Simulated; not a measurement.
# TaN (Fm-3m): free strain along [111] against strain, fitted and tested on a withheld row

System: TaN (Fm-3m), 1 N and 1 Ta in the cell. From the study “TaN (Fm-3m): modes against biaxial strain in the (111) plane”.

Method: DFT LDA, scalar-relativistic, plane waves, PAW; PAW set soft_1. Settings shared by all rows: cutoff 420 eV, 16×16×16 k-mesh. Spin-orbit coupling is left out, which can matter for the heavy elements here. The PAW files were made for PBE; the program adapts parts of them to the functional of the run, but their partial waves stay those of PBE, an approximation that was not tested in this session. Only the zone centre was solved, so an instability at another wavevector cannot show here.

Stress is positive in compression; energies are extrapolated to zero smearing, and E0 is that at rest; the edges not held and the atoms are relaxed in each cell; all runs use 16×16×16 k points and Methfessel-Paxton smearing of 0.2 eV.

Results; the value marked ? is withheld:

```csv
strain (%),free strain along [111] (%)
-4,6.13
-3,?
-2,3.03
-1,1.56
0,0.00
1,-1.47
2,-2.75
3,-3.89
4,-4.91
```

What free strain along [111] should the row at strain = -3 % hold? Fit a suitable law to the other rows.

**Law.** A free edge answers a strain in proportion at first, so a cubic holds the ratio and its change. In symbols, y = c0 + c1 x + c2 x² + c3 x³, both in %, with free strain along [111] in %.

**Fit.** Least squares on 8 rows gives c0 = 0.0010936, c1 = -1.4773, c2 = 0.038351 and c3 = 0.0061922.

```csv
strain (%),computed,fit,computed − fit
-4,6.13,6.128,0.002
-2,3.03,3.060,-0.030
-1,1.56,1.511,0.049
0,0.00,0.001,-0.001
1,-1.47,-1.432,-0.038
2,-2.75,-2.751,0.001
3,-3.89,-3.918,0.028
4,-4.91,-4.898,-0.012
```

At zero strain the ratio is −c1 = 1.48, the biaxial relaxation ratio of this plane.

**Prediction.** At strain = -3 % the law predicts 4.611 %. The computed value is 4.59 %, 0.021 below the prediction (0.5 % of it). The row lies between fitted rows, so this is an interpolation. The miss is smaller than the rms residual of the fit, 0.027.

Measured cost of this study's runs, whether or not they are used above (LDA, TaN, 2 atoms, k-mesh 16×16×16, cutoff 420 eV), all on 4 threads of Arm Neoverse V1, shared host:

| run | runs | wall time |
| --- | --- | --- |
| cell relaxation | 10 | 3.4 to 16 s each |
| DFPT phonons | 9 | 8.8 to 25 s each |

[Logs are printed without paths, hosts, clocks, repeated set-up lines and the standing remarks that a program may print on its own settings, such as how far it seeks lower states.]

[Hosts, paths, dates, database ids (printed as entryN), source tags and the programs' standing remarks are cut or masked in the printed files.]
